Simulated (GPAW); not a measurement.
# Si2Mo: convergence and level of theory in optics

Aim: to see which settings the spectrum of Si2Mo depends on, and what each costs. The cell comes from an older database entry, whose edges can differ from later determinations, mostly by under a per cent.

Method: DFT, PBE, plane-wave PAW (GPAW data sets), scalar-relativistic, RPA, optical limit, in GPAW 26.7.0.

Report form: the programs' logs are mostly left out.

The database entry behind the starting cell is an old determination (1927), so it need not match the best structure at ambient conditions.

## 1. Set-up

It takes space group I4/mmm (No. 139, tetragonal). Conventional cell: a = 3.200 Å, b = 3.200 Å, c = 7.861 Å, α = 90.00°, β = 90.00°, γ = 90.00°. Nearest to Mo lie 10 Si at 2.62 Å. Si has 5 Si at 2.61 to 2.63 Å and 5 Mo at 2.62 Å nearest. Farther neighbours are not listed.

Structure file:

```xyz
3
Lattice="-1.6000 1.6000 3.9305 1.6000 -1.6000 3.9305 1.6000 1.6000 -3.9305" Properties=species:S:1:pos:R:3 pbc="T T T"
Mo    0.0000    0.0000    0.0000
Si    0.0000    0.0000    5.2433
Si    0.0000    0.0000    2.6177
```

## 2. Bands for the response

The response needs many more empty bands than the density does.

This step: DFT, PBE, plane-wave PAW (GPAW data sets), scalar-relativistic, bands at fixed density (GPAW 26.7.0).

Contents of nscf.py:

```python
from ase.dft.bandgap import bandgap
from gpaw import GPAW, FermiDirac

calc = GPAW('gs.gpw').fixed_density(kpts={'size': (18, 18, 18), 'gamma': True}, nbands=36, convergence={'bands': 30},
                                    occupations=FermiDirac(0.05), txt='nscf.txt')
print('gap (eV)', bandgap(calc, output=None)[0])
print('direct gap (eV)', bandgap(calc, direct=True, output=None)[0])
calc.write('full.gpw', mode='all')
```

Command:

```
$ OMP_NUM_THREADS=1 python nscf.py
```

The job ended after 5.2 min (1 thread of Arm Neoverse V2, shared host; peak memory 0.44 GiB).

## 3. Dielectric function, RPA

Transitions between filled and empty bands, summed over the zone, give the optical response, so mesh, band count and broadening shape it.

The induced potential is part of this response.

This step: DFT, PBE, plane-wave PAW (GPAW data sets), scalar-relativistic, RPA, optical limit (GPAW 26.7.0).

Contents of df.py:

```python
from gpaw.response.df import DielectricFunction

df = DielectricFunction('full.gpw', frequencies={'type': 'nonlinear', 'domega0': 0.03, 'omega2': 8},
                        ecut=80,
                        eta=0.1,
                        nbands=30,
                        rate=0.03,
                        txt='df.txt')
for direction in ['x', 'z']:
    df.get_dielectric_function(xc='RPA', direction=direction, filename=f'df_{direction}.csv')
```

Command:

```
$ OMP_NUM_THREADS=1 python df.py
```

Elapsed: 83 s, on 1 thread; peak memory 0.4 GiB.

This step gave:

| Item | Value |
| --- | --- |
| centre of weight of the strongest loss peak in the window | 21.31 eV |

The Im ε has structure finer than the step of the table below, so its rows give means over 1 eV, whole bins alone (the curve runs from 0.305 to 25.0 eV). Peaks (eV: height): E ∥ x 4.0: 29.6, 5.6: 24.6; E ∥ z 2.5: 37.6, 6.1: 20.6.

Sum at mesh points, not converged in k. Table of Im ε by photon energy; means over each step:

```tsv
photon energy (eV)	E ∥ x	E ∥ z
1	4.23	3.94
2	6.67	19.3
3	14.3	31.2
4	25.2	19.3
5	21.3	14.9
6	21.0	18.8
7	11.3	14.1
8	6.03	6.56
9	3.87	3.46
10	2.30	2.01
11	1.55	1.17
12	1.23	0.762
13	0.865	0.606
14	0.665	0.458
15	0.433	0.326
16	0.308	0.268
17	0.236	0.190
18	0.177	0.133
19	0.156	0.119
20	0.134	0.113
21	0.125	0.0952
22	0.123	0.0813
23	0.101	0.0766
24	0.0884	0.0753
```

## 4. ALDA kernel

The adiabatic LDA kernel adds short-range exchange and correlation to the response; in crystals it binds no excitons.

This step: DFT, PBE, plane-wave PAW (GPAW data sets), scalar-relativistic, linear-response TDDFT with the ALDA kernel, optical limit (GPAW 26.7.0).

Changes to df.py since step 3:

```diff
@@ -8,3 +8,3 @@
                         txt='df.txt')
-for direction in ['x', 'z']:
-    df.get_dielectric_function(xc='RPA', direction=direction, filename=f'df_{direction}.csv')
+for direction in ['x']:
+    df.get_dielectric_function(xc='ALDA', direction=direction, filename=f'df_{direction}.csv')
```

Command:

```
$ OMP_NUM_THREADS=1 python df.py
```

Wall time 86 s (1 thread); peak memory 0.86 GiB.

This step gave:

| Quantity | Value |
| --- | --- |
| centre of weight of the strongest loss peak in the window | 21.27 eV |

The Im ε has structure finer than the step of the table below, so its rows give means over 1 eV, whole bins alone (the curve runs from 0.305 to 25.0 eV). Peaks (eV: height): base run 4.0: 29.6, 5.6: 24.6; ALDA kernel 4.0: 30.2, 5.6: 25.0.

The runs together. The Im ε by photon energy; means over each step:

```tsv
photon energy (eV)	base run	ALDA kernel
1	4.23	4.25
2	6.67	6.81
3	14.3	14.6
4	25.2	25.7
5	21.3	21.6
6	21.0	21.0
7	11.3	11.1
8	6.03	5.93
9	3.87	3.83
10	2.30	2.26
11	1.55	1.54
12	1.23	1.23
13	0.865	0.861
14	0.665	0.662
15	0.433	0.430
16	0.308	0.305
17	0.236	0.231
18	0.177	0.173
19	0.156	0.153
20	0.134	0.132
21	0.125	0.124
22	0.123	0.123
23	0.101	0.101
24	0.0884	0.0869
```

The centre of weight of the strongest loss peak stays at 21.3 eV, at about the same cost with the bands' step included (this step alone took 86 s, against 83 s). The two runs hold different numbers of directions, so their times don't compare closely.

## 5. A changed input

In this try the input is made faulty on purpose, to show what that does.

This step: DFT, PBE, plane-wave PAW (GPAW data sets), scalar-relativistic, RPA, optical limit (GPAW 26.7.0).

Changes to df.py since step 4:

```diff
@@ -7,4 +7,5 @@
                         rate=0.03,
+                        intraband=False,
                         txt='df.txt')
 for direction in ['x']:
-    df.get_dielectric_function(xc='ALDA', direction=direction, filename=f'df_{direction}.csv')
+    df.get_dielectric_function(xc='RPA', direction=direction, filename=f'df_{direction}.csv')
```

Command:

```
$ OMP_NUM_THREADS=1 python df.py
```

It took 75 s on 1 thread; peak memory 0.4 GiB.

The run finished. A setting was moved off its sound value on purpose, so it serves as a test and not as the result.

The fault put into the input: the carriers' term left out of a metal.

The base run's input doesn't have this fault.

The centre of weight of the strongest loss peak goes from 21.3 to 21.2 eV, at about the same cost with the bands' step included (this step alone took 75 s, against 83 s).

The Im ε has structure finer than the step of the table below, so its rows give means over 1 eV, whole bins alone (the curve runs from 0.305 to 25.0 eV). Peaks (eV: height): sound run 4.0: 29.6, 5.6: 24.6; this run 4.0: 29.6, 5.6: 24.6.

The runs together. Im ε against photon energy; means over each step:

```tsv
photon energy (eV)	sound run	this run
1	4.23	3.89
2	6.67	6.64
3	14.3	14.3
4	25.2	25.2
5	21.3	21.3
6	21.0	21.0
7	11.3	11.3
8	6.03	6.03
9	3.87	3.87
10	2.30	2.30
11	1.55	1.55
12	1.23	1.23
13	0.865	0.865
14	0.665	0.665
15	0.433	0.433
16	0.308	0.308
17	0.236	0.236
18	0.177	0.177
19	0.156	0.156
20	0.134	0.134
21	0.125	0.124
22	0.123	0.123
23	0.101	0.101
24	0.0884	0.0884
```

## 6. Fewer bands

Against step 3, at the same geometry, the band count changes.

How many empty bands does the window need?

Changes to df.py since step 5:

```diff
@@ -5,5 +5,4 @@
                         eta=0.1,
-                        nbands=30,
+                        nbands=17,
                         rate=0.03,
-                        intraband=False,
                         txt='df.txt')
```

Command:

```
$ OMP_NUM_THREADS=1 python df.py
```

Run time: 46 s. Hardware: 1 thread; peak memory 0.4 GiB.

The runs together. Table of Im ε by photon energy; read off at these points:

```tsv
photon energy (eV)	base run	fewer bands
0.50	4.44	4.43
1.00	4.05	4.04
1.50	4.68	4.67
2.00	5.21	5.16
2.50	12.7	12.5
3.00	13.9	13.7
3.50	19.2	19.0
4.00	29.6	29.3
4.50	21.6	21.5
5.00	20.5	20.5
5.50	24.2	24.3
5.61	24.6	24.8
6.00	21.9	22.1
6.50	15.2	15.4
7.00	11.2	11.4
7.50	7.80	7.89
8.00	5.98	5.93
8.50	4.44	4.26
9.00	4.10	3.77
9.50	3.11	2.59
10.00	2.31	1.58
10.50	1.70	-
11.00	1.58	-
11.50	1.40	-
12.00	1.28	-
12.50	0.999	-
13.00	0.835	-
13.50	0.754	-
14.00	0.675	-
14.50	0.560	-
15.00	0.415	-
15.50	0.348	-
16.00	0.306	-
16.50	0.266	-
17.00	0.243	-
17.50	0.201	-
18.00	0.176	-
18.50	0.156	-
19.00	0.162	-
19.50	0.146	-
20.00	0.135	-
20.50	0.122	-
21.00	0.125	-
21.50	0.134	-
22.00	0.122	-
22.50	0.109	-
23.00	0.0995	-
23.50	0.0994	-
24.00	0.0905	-
24.50	0.0771	-
```

The most distinct maxima of the Im ε (base run) lie at 4.02 and 5.61 eV, the highest at 4.02 eV.

## 7. Coarser mesh, 12×12×12

A change of the response mesh tests the sum over the zone.

This step: DFT, PBE, plane-wave PAW (GPAW data sets), scalar-relativistic, bands at fixed density (GPAW 26.7.0).

Changes to nscf.py since step 2:

```diff
@@ -3,3 +3,3 @@
 
-calc = GPAW('gs.gpw').fixed_density(kpts={'size': (18, 18, 18), 'gamma': True}, nbands=36, convergence={'bands': 30},
+calc = GPAW('gs.gpw').fixed_density(kpts={'size': (12, 12, 12), 'gamma': True}, nbands=36, convergence={'bands': 30},
                                     occupations=FermiDirac(0.05), txt='nscf.txt')
```

Command:

```
$ OMP_NUM_THREADS=1 python nscf.py
```

It took 1.7 min on 1 thread; peak memory 0.25 GiB.

## 8. Dielectric function on the coarser mesh, 12×12×12

The spectrum is a sum over the zone, so the mesh is the first thing to converge.

This step: DFT, PBE, plane-wave PAW (GPAW data sets), scalar-relativistic, RPA, optical limit (GPAW 26.7.0).

Changes to df.py since step 6:

```diff
@@ -5,3 +5,3 @@
                         eta=0.1,
-                        nbands=17,
+                        nbands=30,
                         rate=0.03,
```

Command:

```
$ OMP_NUM_THREADS=1 python df.py
```

Wall time 29 s (1 thread); peak memory 0.37 GiB.

This step gave:

| Property | Result |
| --- | --- |
| centre of weight of the strongest loss peak in the window | 21.28 eV |

The sum runs over mesh points 0.23 Å⁻¹ apart with no interpolation, so peaks are partly noise of the mesh, and the Drude plasma energy, a sum over the Fermi surface, isn't converged.

The Im ε has structure finer than the step of the table below, so its rows give means over 1 eV, whole bins alone (the curve runs from 0.305 to 25.0 eV). Peaks (eV: height): base run 4.0: 29.6, 5.6: 24.6; dielectric function on the coarser mesh, 12×12×12 4.0: 31.6, 5.7: 25.4.

The runs together. The Im ε by photon energy; means over each step:

```tsv
photon energy (eV)	base run	dielectric function on the coarser mesh, 12×12×12
1	4.23	4.15
2	6.67	6.71
3	14.3	14.0
4	25.2	25.2
5	21.3	21.4
6	21.0	21.2
7	11.3	11.2
8	6.03	5.89
9	3.87	3.87
10	2.30	2.28
11	1.55	1.53
12	1.23	1.29
13	0.865	0.850
14	0.665	0.653
15	0.433	0.448
16	0.308	0.307
17	0.236	0.235
18	0.177	0.169
19	0.156	0.163
20	0.134	0.135
21	0.125	0.121
22	0.123	0.121
23	0.101	0.106
24	0.0884	0.0864
```

The centre of weight of the strongest loss peak stays at 21.3 eV, in 33 % of the base run's time with the bands' step included (this step alone took 29 s, against 83 s). The two runs hold different numbers of directions, so their times don't compare closely.

## 9. Summary of results

```
centre of weight of the strongest loss peak in the window, first axis : 21.3 eV
```

The centre of weight of the loss peak changes by under 1 % in “ALDA kernel” and “dielectric function on the coarser mesh, 12×12×12”. The carriers' damping of 0.03 eV is typed, not computed; it shapes the response at the lowest energies. In this version of GPAW the matrix elements of the optical limit are incomplete, which can lower ε − 1 by up to a tenth where first-row anions or d states rule, and shift it by more in d metals. GPAW's carrier term has the form −ωp²/(ω + i·rate)², which damps like twice the rate and fails at low energy, so the curves leave the lowest energies out. In the base run the sum runs over mesh points 0.15 Å⁻¹ apart with no interpolation, so peaks are partly noise of the mesh, and the Drude plasma energy, a sum over the Fermi surface, isn't converged.

[Machine, clock and banner lines and Python warnings are left out of the logs.]

[Logs are printed without paths, hosts, clocks, repeated set-up lines and the standing remarks that a program may print on its own settings, such as how far it seeks lower states.]

[Hosts, paths, dates, database ids (printed as entryN), source tags and the programs' standing remarks are cut or masked in the printed files.]
